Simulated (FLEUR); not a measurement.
# Calculated records

### KMnF3: parallel and opposed starts

It takes space group Pm-3m (No. 221, cubic). The conventional cell has a = 4.189 Å, b = 4.189 Å, c = 4.189 Å, α = 90.00°, β = 90.00°, γ = 90.00°. K has 12 F at 2.96 Å nearest. Nearest to Mn lie 6 F at 2.09 Å. F has 2 Mn at 2.09 Å and 4 K at 2.96 Å nearest. Farther neighbours and most contacts between anions are not listed.

```
K Mn F
1.0
     8.37860    0.00000    0.00000
     4.18930    4.18930    0.00000
     4.18930    0.00000    4.18930
K Mn F
2 2 6
Direct
  0.75000 0.50000 0.50000
  0.25000 0.50000 0.50000
  0.00000 0.00000 0.00000
  0.50000 0.00000 0.00000
  0.25000 0.00000 0.00000
  0.75000 0.00000 0.00000
  0.75000 0.50000 0.00000
  0.25000 0.50000 0.00000
  0.75000 0.00000 0.50000
  0.25000 0.00000 0.50000
```

- method: PBE with U = 4 eV on Mn d; all-electron FLAPW, Dirac cores, scalar-relativistic bands
- program: FLEUR MaX-R8.1
- settings of one run: kmax 4.32 1/bohr, gmax 13 1/bohr, muffin tin radii K: 2.8, Mn: 2.47, F: 1.39 bohr, lmax K: [10, 8], Mn: [10, 8], F: [6, 4], hist occupations, smearing width 0.05 eV, mixer Anderson, mixing 0.05, max iterations 120, stop 0.0001 me/bohr³, collinear spin, 3×6×6 k-mesh, double counting FLL, mesh matched on, starting moments 0 0 4.5 -4.5 0 0 0 0 0 0 μB
- cost: 5 runs, 12 min in all on 4 MPI ranks of Intel Xeon Platinum 8488C (Sapphire Rapids), shared host (the runs of this entry)
- notes: Only 5 starts were tried; other patterns of signs, canted and longer-period orders were not.
- lowest state found: antiferromagnetic (initial antiferro q=(1/2,1/2,1/2) +-)
- largest site spin moment: 4.69 μB
- next finished state: antiferromagnetic, 8.72 meV a seeded atom higher
- spinless run over the lowest (under a U no clean measure of the moments): 4898 meV a seeded atom

The lowest state found is antiferromagnetic, reached from the start antiferro q=(1/2,1/2,1/2) +-, with moments up to 4.69 μB. The next finished state costs 8.7 meV a seeded atom.

[Logs and program files are shortened in this print: banners, set-up blocks, solver, clock and traceback lines can be left out without a mark of their own.]

[Logs are printed without paths, hosts, clocks, repeated set-up lines and the standing remarks that a program may print on its own settings, such as how far it seeks lower states.]

[Hosts, paths, dates, database ids (printed as entryN), source tags and the programs' standing remarks are cut or masked in the printed files.]

[Where a cell is said to come from a database of computed structures, the database is the Materials Project.]
